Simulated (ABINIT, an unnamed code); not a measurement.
# Quasiparticle gap of SnS2 (Berndtite-2T) in ABINIT, part 2 of 3

How does a plane-wave GW calculation on SnS2 (Berndtite-2T) run from the first input to the gap?

ABINIT 10.8.3; PBE and many-body steps on it, plane waves. Known limits of the many-body steps: not at the basis limit; no spin-orbit coupling; coarse k mesh.

So far. Step 2 (Ground state): The gap is indirect, with the least direct gap 0.49 eV higher.

The database entry behind the starting cell differs from later determinations by our own check (c about 0.5 % short), so it need not match the best structure at ambient conditions.

## 3. Bands along the symmetry lines

Level of this step: DFT, PBE, plane waves, norm-conserving pseudopotentials (ABINIT).

The cheap functional maps the bands first; the places of the edges decide which points the dearer methods must see.

The input, run.abi:

```
acell 3*1.0 Angstrom
rprim 
  3.639000000016 -0.000000000004 0.000000000000
  -1.819500000005 3.151466444388 0.000000000000
  0.000000000000 0.000000000000 5.868000000000
ntypat 2
znucl 50 16
natom 3
typat 1 2 2
xred 
  0.000000000000 0.000000000000 0.000000000000
  0.333333333333 0.666666666667 0.250000000000
  0.666666666667 0.333333333333 0.750000000000
pp_dirpath "pseudos"
pseudos "Sn.upf, S.upf"
ecut 38
iscf -2
irdden 1
kptopt 0
nkpt 75
kpt 
  0.00000000 0.00000000 0.00000000
  0.06250000 0.00000000 0.00000000
  0.12500000 0.00000000 0.00000000
  0.18750000 0.00000000 0.00000000
  0.25000000 0.00000000 0.00000000
  0.31250000 0.00000000 0.00000000
  0.37500000 0.00000000 0.00000000
  0.43750000 0.00000000 0.00000000
  0.50000000 0.00000000 0.00000000
  0.47916667 0.04166667 0.00000000
  0.45833333 0.08333333 0.00000000
  0.43750000 0.12500000 0.00000000
  0.41666666 0.16666666 0.00000000
  0.39583333 0.20833333 0.00000000
  0.37500000 0.25000000 0.00000000
  0.35416666 0.29166666 0.00000000
  0.33333333 0.33333333 0.00000000
  0.29166666 0.29166666 0.00000000
  0.25000000 0.25000000 0.00000000
  0.20833333 0.20833333 0.00000000
  0.16666666 0.16666666 0.00000000
  0.12500000 0.12500000 0.00000000
  0.08333333 0.08333333 0.00000000
  0.04166667 0.04166667 0.00000000
  0.00000000 0.00000000 0.00000000
  0.00000000 0.00000000 0.06250000
  0.00000000 0.00000000 0.12500000
  0.00000000 0.00000000 0.18750000
  0.00000000 0.00000000 0.25000000
  0.00000000 0.00000000 0.31250000
  0.00000000 0.00000000 0.37500000
  0.00000000 0.00000000 0.43750000
  0.00000000 0.00000000 0.50000000
  0.06250000 0.00000000 0.50000000
  0.12500000 0.00000000 0.50000000
  0.18750000 0.00000000 0.50000000
  0.25000000 0.00000000 0.50000000
  0.31250000 0.00000000 0.50000000
  0.37500000 0.00000000 0.50000000
  0.43750000 0.00000000 0.50000000
  0.50000000 0.00000000 0.50000000
  0.47916667 0.04166667 0.50000000
  0.45833333 0.08333333 0.50000000
  0.43750000 0.12500000 0.50000000
  0.41666666 0.16666666 0.50000000
  0.39583333 0.20833333 0.50000000
  0.37500000 0.25000000 0.50000000
  0.35416666 0.29166666 0.50000000
  0.33333333 0.33333333 0.50000000
  0.29166666 0.29166666 0.50000000
  0.25000000 0.25000000 0.50000000
  0.20833333 0.20833333 0.50000000
  0.16666666 0.16666666 0.50000000
  0.12500000 0.12500000 0.50000000
  0.08333333 0.08333333 0.50000000
  0.04166667 0.04166667 0.50000000
  0.00000000 0.00000000 0.50000000
  0.50000000 0.00000000 0.50000000
  0.50000000 0.00000000 0.43750000
  0.50000000 0.00000000 0.37500000
  0.50000000 0.00000000 0.31250000
  0.50000000 0.00000000 0.25000000
  0.50000000 0.00000000 0.18750000
  0.50000000 0.00000000 0.12500000
  0.50000000 0.00000000 0.06250000
  0.50000000 0.00000000 0.00000000
  0.33333333 0.33333333 0.50000000
  0.33333333 0.33333333 0.43750000
  0.33333333 0.33333333 0.37500000
  0.33333333 0.33333333 0.31250000
  0.33333333 0.33333333 0.25000000
  0.33333333 0.33333333 0.18750000
  0.33333333 0.33333333 0.12500000
  0.33333333 0.33333333 0.06250000
  0.33333333 0.33333333 0.00000000
istwfk *1
nband 24
nbdbuf 2
tolwfr 1e-08
nstep 40
prtwf 0
prtvol 0
indata_prefix "in"
outdata_prefix "out"
tmpdata_prefix "tmp"
```

The run is started by

```bash
$ OMP_NUM_THREADS=1 mpirun -n 8 abinit run.abi > log
```

Numbers of over 12 decimals in the logs are rounded to 6 here.

The program printed:

```text
.Version 10.8.3 of ABINIT. v10.8.2 released Aug 2026.

 Symmetries : space group P-3 m 1 (#164); Bravais hP (primitive hexag.)
[... echo of the input left out ...]
== DATASET  1 ==================================================================
-   mpi_nproc: 8, omp_nthreads: 1 (-1 if OMP is not activated)

--- !DatasetInfo
iteration_state: {dtset: 1, }
dimensions: {natom: 3, nkpt: 75, mband: 24, nsppol: 1, nspinor: 1, nspden: 1, mpw: 5155, }
cutoff_energies: {ecut:  38.0, pawecutdg:  -1.0, }
electrons: {nelect:   3.40000000E+01, charge:   0.00000000E+00, occopt:   1.00000000E+00, tsmear:   1.00000000E-02, }

 Real(R)+Recip(G) space primitive vectors, cartesian coordinates (Bohr,Bohr^-1):
 R(1)=  6.8767134  0.0000000  0.0000000  G(1)=  0.1454183  0.0839573  0.0000000
 R(2)= -3.4383567  5.9554085  0.0000000  G(2)=  0.0000000  0.1679146  0.0000000
 R(3)=  0.0000000  0.0000000 11.0889129  G(3)=  0.0000000  0.0000000  0.0901802
 Unit cell volume ucvol=  4.5413131E+02 bohr^3
 Angles (23,13,12)=  9.00000000E+01  9.00000000E+01  1.20000000E+02 degrees

 getcut: wavevector=  0.0000  0.0000  0.0000  ngfft=  40  40  64
         ecut(hartree)=     38.000   => boxcut(ratio)=   2.07986

--- Pseudopotential description ------------------------------------------------
- Sn Generated using ONCVPSP code by D. R. Hamann
- 50.00000  22.00000  171031                  znucl, zion, pspdat
12 -101130 2 -1 1628                          pspcod,pspxc,lmax,lloc,mmax
     nproj     2     2     2
  pspatm : epsatm=   27.31087254
         --- l  ekb(1:nproj) -->
             0    9.701792   -0.671203
             1    4.046855   -0.266328
             2   -2.346641   -0.600143
 pspatm: atomic psp has been read  and splines computed

- S Generated using ONCVPSP code by D. R. Hamann
- 16.00000   6.00000  220131                  znucl, zion, pspdat
12 -101130 2 -1 1148                          pspcod,pspxc,lmax,lloc,mmax
     nproj     2     2     2
  pspatm : epsatm=    9.04179067
         --- l  ekb(1:nproj) -->
[...]
pspatm: atomic psp has been read  and splines computed

--------------------------------------------------------------------------------

================================================================================
 prteigrs : about to open file out_EIG
 Non-SCF case, kpt    1 (  0.00000  0.00000  0.00000), residuals and eigenvalues=
  6.69E-09  4.34E-09  8.19E-09  3.37E-09  2.78E-09  8.94E-09  5.47E-09  2.42E-09
  4.99E-09  5.17E-09  3.42E-09  2.27E-09  3.75E-09  6.78E-09  6.24E-09  9.98E-09
  5.60E-09  6.39E-09  3.65E-09  4.43E-09  8.54E-09  8.94E-09  4.13E-08  1.04E-06
 -4.5623E+00 -2.9370E+00 -2.9370E+00 -2.9367E+00 -5.9303E-01 -5.9303E-01
 -5.9136E-01 -5.9033E-01 -5.9033E-01 -3.3160E-01 -2.5474E-01 -2.9832E-02
  1.5448E-01  1.5448E-01  1.6447E-01  1.6447E-01  1.7866E-01  2.5094E-01
[...]
Non-SCF case, kpt    2 (  0.06250  0.00000  0.00000), residuals and eigenvalues=
[...]
Non-SCF case, kpt    3 (  0.12500  0.00000  0.00000), residuals and eigenvalues=
[...]
Non-SCF case, kpt   74 (  0.33333  0.33333  0.06250), residuals and eigenvalues=
[...]
Non-SCF case, kpt   75 (  0.33333  0.33333  0.00000), residuals and eigenvalues=
[...]
4.6459E-02  4.6459E-02  5.9217E-02  1.2602E-01  1.2602E-01  2.5344E-01
  4.3554E-01  4.3554E-01  4.6356E-01  4.6775E-01  5.0692E-01  5.0692E-01

--- !ResultsGS
iteration_state: {dtset: 1, }
comment   : Summary of ground state results
lattice_vectors:
- [  6.8767134,  -0.0000000,   0.0000000, ]
- [ -3.4383567,   5.9554085,   0.0000000, ]
- [  0.0000000,   0.0000000,  11.0889129, ]
lattice_lengths: [   6.87671,    6.87671,   11.08891, ]
lattice_angles: [ 90.000,  90.000, 120.000, ] # degrees, (23, 13, 12)
lattice_volume:   4.5413131E+02
convergence: {deltae:  0.000E+00, res2:  0.000E+00, residm:  9.980E-09, diffor:  0.000E+00, }
etotal    :  -2.43608558E+02
entropy   :   0.00000000E+00
fermie    :   1.78658555E-01
cartesian_stress_tensor: null
pressure_GPa: null
xred      :
- [  0.0000E+00,   0.0000E+00,   0.0000E+00, Sn]
- [  3.3333E-01,   6.6667E-01,   2.5000E-01,  S]
- [  6.6667E-01,   3.3333E-01,   7.5000E-01,  S]
cartesian_forces: null
force_length_stats: {min: null, max: null, mean: null, }

 Integrated electronic density in atomic spheres:
 ------------------------------------------------
 Atom  Sphere_radius  Integrated_density
[...]
================================================================================

 ----iterations are completed or convergence reached----

 Mean square residual over all n,k,spin=   51.351E-10; max=  99.800E-10
 reduced coordinates (array xred) for    3 atoms
[...]
0.333333333333      0.666666666667      0.250000000000
       0.666666666667      0.333333333333      0.750000000000

 cartesian coordinates (angstrom) at end:
    1      0.000000     0.000000     0.000000
    2      2e-12     2.100978     1.467000
    3      1.819500     1.050489     4.401000
 length scales=  1.889726125908  1.889726125908  1.889726125908 bohr
              =  1.000000000000  1.000000000000  1.000000000000 angstroms
 prteigrs : about to open file out_EIG
 Eigenvalues (hartree) for nkpt=  75  k points:
 kpt#   1, nband= 24, wtk=  1.00000, kpt=  0.0000  0.0000  0.0000 (reduced coord)
[...]
kpt#   2, nband= 24, wtk=  1.00000, kpt=  0.0625  0.0000  0.0000 (reduced coord)
[...]
kpt#   3, nband= 24, wtk=  1.00000, kpt=  0.1250  0.0000  0.0000 (reduced coord)
[...]
kpt#  74, nband= 24, wtk=  1.00000, kpt=  0.3333  0.3333  0.0625 (reduced coord)
[...]
kpt#  75, nband= 24, wtk=  1.00000, kpt=  0.3333  0.3333  0.0000 (reduced coord)
[...]
-0.58937   -0.23905   -0.23905   -0.08691    0.04646    0.04646    0.05922    0.12602
   0.12602    0.25344    0.43554    0.43554    0.46356    0.46775    0.50692    0.50692

== END DATASET(S) ==============================================================
================================================================================

 -outvars: echo values of variables after computation  --------
            nband          24
             nkpt          75
          spgroup         164
 [... the other variables as echoed above ...]

 Calculation completed.
```

Numbers from this step:

```
gap                        : 1.418 eV
k of the valence top       : 0.0417, 0.0417, 0
k of the conduction bottom : 0.5, 0, 0.3125
least direct gap           : 1.946 eV
```

The gap is 1.418 eV, −0.043 eV from the run before at this level.

Electronic bands along the path, in eV, zero at the top of the highest filled band:

| point | band 14 | band 15 | band 16 | band 17 | band 18 | band 19 | band 20 | band 21 |
| --- | --- | --- | --- | --- | --- | --- | --- | --- |
| Γ | -0.67 | -0.39 | -0.39 | -0.01 | 1.96 | 3.65 | 5.43 | 5.43 |
| halfway | -2.21 | -1.90 | -0.20 | -0.17 | 2.61 | 4.70 | 6.16 | 6.31 |
| M | -2.78 | -2.59 | -1.06 | -0.32 | 1.71 | 4.47 | 5.91 | 6.11 |
| halfway | -3.22 | -2.74 | -1.21 | -1.11 | 2.10 | 5.81 | 6.07 | 6.77 |
| K | -3.61 | -3.26 | -1.44 | -1.44 | 2.03 | 6.98 | 6.98 | 7.74 |
| halfway | -3.33 | -1.31 | -1.19 | -0.17 | 2.78 | 5.72 | 5.78 | 6.45 |
| Γ | -0.67 | -0.39 | -0.39 | -0.01 | 1.96 | 3.65 | 5.43 | 5.43 |
| halfway | -0.72 | -0.72 | -0.32 | -0.32 | 2.65 | 3.69 | 5.29 | 5.29 |
| A | -0.75 | -0.75 | -0.25 | -0.25 | 3.12 | 3.73 | 5.16 | 5.16 |
| halfway | -1.75 | -1.64 | -1.34 | -0.42 | 2.35 | 5.14 | 6.28 | 6.41 |
| L | -2.43 | -1.84 | -0.76 | -0.67 | 1.49 | 4.69 | 5.53 | 6.35 |
| halfway | -3.48 | -2.62 | -0.59 | -0.41 | 2.37 | 5.20 | 5.92 | 6.28 |
| H | -4.13 | -3.64 | -0.37 | -0.37 | 3.07 | 5.36 | 5.36 | 7.09 |
| halfway | -2.65 | -1.77 | -0.88 | -0.78 | 2.77 | 5.35 | 6.35 | 6.43 |
| A | -0.75 | -0.75 | -0.25 | -0.25 | 3.12 | 3.73 | 5.16 | 5.16 |
| jump to L | -2.43 | -1.84 | -0.76 | -0.67 | 1.49 | 4.69 | 5.53 | 6.35 |
| halfway | -2.52 | -2.39 | -0.74 | -0.49 | 1.45 | 4.56 | 6.23 | 6.50 |
| M | -2.78 | -2.59 | -1.06 | -0.32 | 1.71 | 4.47 | 5.91 | 6.11 |
| jump to H | -4.13 | -3.64 | -0.37 | -0.37 | 3.07 | 5.36 | 5.36 | 7.09 |
| halfway | -3.90 | -3.45 | -0.89 | -0.89 | 2.52 | 6.10 | 6.10 | 7.43 |
| K | -3.61 | -3.26 | -1.44 | -1.44 | 2.03 | 6.98 | 6.98 | 7.74 |

## 4. Empty states on the mesh, 3×3×4 mesh, 457 bands

The sums over transitions need many empty states on a uniform mesh; this step solves for them.

The input, run.abi:

```
acell 3*1.0 Angstrom
rprim 
  3.639000000016 -0.000000000004 0.000000000000
  -1.819500000005 3.151466444388 0.000000000000
  0.000000000000 0.000000000000 5.868000000000
ntypat 2
znucl 50 16
natom 3
typat 1 2 2
xred 
  0.000000000000 0.000000000000 0.000000000000
  0.333333333333 0.666666666667 0.250000000000
  0.666666666667 0.333333333333 0.750000000000
pp_dirpath "pseudos"
pseudos "Sn.upf, S.upf"
ecut 38
ngkpt 3 3 4
nshiftk 1
shiftk 0 0 0
kptopt 1
chksymbreak 0
irdden 1
istwfk *1
nband 457
prtvol 0
optdriver 6
gwr_task "HDIAGO"
paral_kgb 0
occopt 1
indata_prefix "in"
outdata_prefix "out"
tmpdata_prefix "tmp"
```

The program printed:

```text
[banner, memory and clock lines left out]
.Version 10.8.3 of ABINIT. v10.8.2 released Aug 2026.

 Symmetries : space group P-3 m 1 (#164); Bravais hP (primitive hexag.)
[... echo of the input left out ...]
== DATASET  1 ==================================================================
-   mpi_nproc: 8, omp_nthreads: 1 (-1 if OMP is not activated)

--- !DatasetInfo
iteration_state: {dtset: 1, }
dimensions: {natom: 3, nkpt: 10, mband: 457, nsppol: 1, nspinor: 1, nspden: 1, mpw: 5155, }
cutoff_energies: {ecut:  38.0, pawecutdg:  -1.0, }
electrons: {nelect:   3.40000000E+01, charge:   0.00000000E+00, occopt:   1.00000000E+00, tsmear:   1.00000000E-02, }

.Using double precision arithmetic; gwpc =  8

- Reading GS density from: in_DEN

--- Pseudopotential description ------------------------------------------------
- Sn Generated using ONCVPSP code by D. R. Hamann
- 50.00000  22.00000  171031                  znucl, zion, pspdat
12 -101130 2 -1 1628                          pspcod,pspxc,lmax,lloc,mmax
     nproj     2     2     2
  pspatm : epsatm=   27.31087254
         --- l  ekb(1:nproj) -->
             0    9.701792   -0.671203
             1    4.046855   -0.266328
             2   -2.346641   -0.600143
 pspatm: atomic psp has been read  and splines computed

- S Generated using ONCVPSP code by D. R. Hamann
- 16.00000   6.00000  220131                  znucl, zion, pspdat
12 -101130 2 -1 1148                          pspcod,pspxc,lmax,lloc,mmax
     nproj     2     2     2
  pspatm : epsatm=    9.04179067
         --- l  ekb(1:nproj) -->
             0    6.774234    0.542270
             1    3.022426    0.737017
             2   -5.033160   -1.531047
 pspatm: atomic psp has been read  and splines computed

   1.54341143E+03                                ecore*ucvol(ha*bohr**3)

 Total charge density [el/Bohr^3]
)     Maximum=    3.3225E+00  at reduced coord.    0.9500    0.9000    0.9844
)     Minimum=    1.3347E-03  at reduced coord.    0.0000    0.0000    0.5000
   Integrated=    3.4000E+01

 === KS gaps after direct diagonalization ===
 Indirect band gap semiconductor
 Fundamental gap:     1.733 (eV)
   VBM:     4.862 (eV) at k: [ 0.0000E+00,  0.0000E+00,  0.0000E+00]
   CBM:     6.594 (eV) at k: [-3.3333E-01,  0.0000E+00,  2.5000E-01]
 Direct gap:         1.967 (eV) at k: [ 0.0000E+00,  0.0000E+00,  0.0000E+00]

== END DATASET(S) ==============================================================

 -outvars: echo values of variables after computation  --------
           etotal      0.0000000000E+00
            nband         457
             nkpt          10
          spgroup         164
 [... the other variables as echoed above ...]

 Calculation completed.
```

This step gave:

| Property | Result |
| --- | --- |
| gap | 1.733 eV |
| k of the valence top | 0, 0, 0 |
| k of the conduction bottom | -0.3333, 0, 0.25 |
| least direct gap | 1.967 eV |
| k points computed | 10 |
| lowest point of the top converged band, above the valence top | 188.3102 eV |

On this mesh the gap is 1.733 eV. The earlier step found 1.461 eV, so this mesh misses an edge.

## 5. Screening, 3×3×4 mesh, 449 bands, screening to 272.1 eV

The RPA dielectric matrix is built and inverted for each q.

This step: RPA screening on PBE, plane waves, norm-conserving pseudopotentials.

Edit run.abi of step 4 so:

```diff
@@ -21,10 +21,11 @@
 chksymbreak 0
-irdden 1
 istwfk *1
-nband 457
-prtvol 0
-optdriver 6
-gwr_task "HDIAGO"
-paral_kgb 0
 occopt 1
+irdwfk 1
+optdriver 3
+nband 449
+ecuteps 10
+inclvkb 2
+awtr 1
+symchi 1
 indata_prefix "in"
```

The program printed:

```text
.Version 10.8.3 of ABINIT. v10.8.2 released Aug 2026.

 Symmetries : space group P-3 m 1 (#164); Bravais hP (primitive hexag.)
[... echo of the input left out ...]
== DATASET  1 ==================================================================
-   mpi_nproc: 8, omp_nthreads: 1 (-1 if OMP is not activated)

--- !DatasetInfo
iteration_state: {dtset: 1, }
dimensions: {natom: 3, nkpt: 10, mband: 449, nsppol: 1, nspinor: 1, nspden: 1, mpw: 5155, }
cutoff_energies: {ecut:  38.0, pawecutdg:  -1.0, }
electrons: {nelect:   3.40000000E+01, charge:   0.00000000E+00, occopt:   1.00000000E+00, tsmear:   1.00000000E-02, }

 SCREENING: Calculation of the susceptibility and dielectric matrices

 Based on a program developped by R.W. Godby, V. Olevano, G. Onida, and L. Reining.
 Incorporated in ABINIT by V. Olevano, G.-M. Rignanese, and M. Torrent.
.Using double precision arithmetic ; gwpc =  8

[... cell and pseudopotentials left out ...]
--------------------------------------------------------------------------------

 ==== K-mesh for the wavefunctions ====
 Number of points in the irreducible wedge :    10
[... list of points left out ...]
 Together with 12 symmetry operations and time-reversal symmetry
 yields    36 points in the full Brillouin Zone.

 ==== Q-mesh for the screening function ====
 Number of points in the irreducible wedge :    10
[... list of points left out ...]
 Together with 12 symmetry operations and time-reversal symmetry
 yields    36 points in the full Brillouin Zone.

 setmesh: FFT mesh size selected  =    25x   25x   48
          total number of points  =        30000

 vcoul_init : cutoff-mode = AUXILIARY_FUNCTION
 q-points for optical limit:   1
     1)      0.000010    0.000020    0.000030

- screening: taking advantage of time-reversal symmetry
- Maximum band index for partially occupied states nbvw = 17
- Remaining bands to be divided among processors   nbcw = 432
- Number of bands treated by each node ~54

 Number of electrons calculated from density =   34.0000; Expected =   34.0000
 average of density, n =  0.074868
 r_s =    1.4719
 omega_plasma =   26.3939 [eV]

 calculating chi0 at frequencies [eV] :
  1    0.000000E+00    0.000000E+00
  2    0.000000E+00    2.639395E+01

--------------------------------------------------------------------------------
  q-point number  1        q = ( 0.000000, 0.000000, 0.000000) [r.l.u.]
--------------------------------------------------------------------------------
[... chi0 elements left out ...]
 For q-point:  0.000010 0.000020 0.000030
  dielectric constant =  10.8521
  dielectric constant without local fields =  12.6302

  Average fulfillment of the sum rule on Im[epsilon] for q-point    1 :     90.57  [%]
[... wings left out ...]
  q-point number  2        q = ( 0.333333, 0.000000, 0.000000) [r.l.u.]
--------------------------------------------------------------------------------
[... chi0 elements left out ...]
  Average fulfillment of the sum rule on Im[epsilon] for q-point    2 :     92.40  [%]

 [... 8 further q-points ...]
```

Numbers from this step:

- ε∞ with local fields, on this mesh, along the program's q direction: 10.85
- the same without local fields: 12.63
- plasma frequency: 26.39 eV
- plane waves in the screening matrix: 687

Local fields lower ε∞ by 14 %. On a Γ-centred mesh this coarse the value itself is usually too large, while a short band sum pulls it down.

(Continued in part 3 of 3.)

[Paths, hosts, dates, memory and timing lines, banners, echoed tables and standing remarks are left out of the program output.]

[Logs are printed without paths, hosts, clocks, repeated set-up lines and the standing remarks that a program may print on its own settings, such as how far it seeks lower states.]

[Runs of the session that timed out or met a known fault of the program may be left out.]

[Hosts, paths, dates, database ids (printed as entryN), source tags and the programs' standing remarks are cut or masked in the printed files.]

[G0W0 gaps are taken among the corrected bands and points alone; a level outside them can change the order at an edge.]

[Where the unnamed code stands beside ABINIT at settings called matched, ABINIT's density can come from a denser mesh and the files from another edition; pairs whose starting gaps differed by over 0.03 eV were left out, so agreement reads better than it is.]
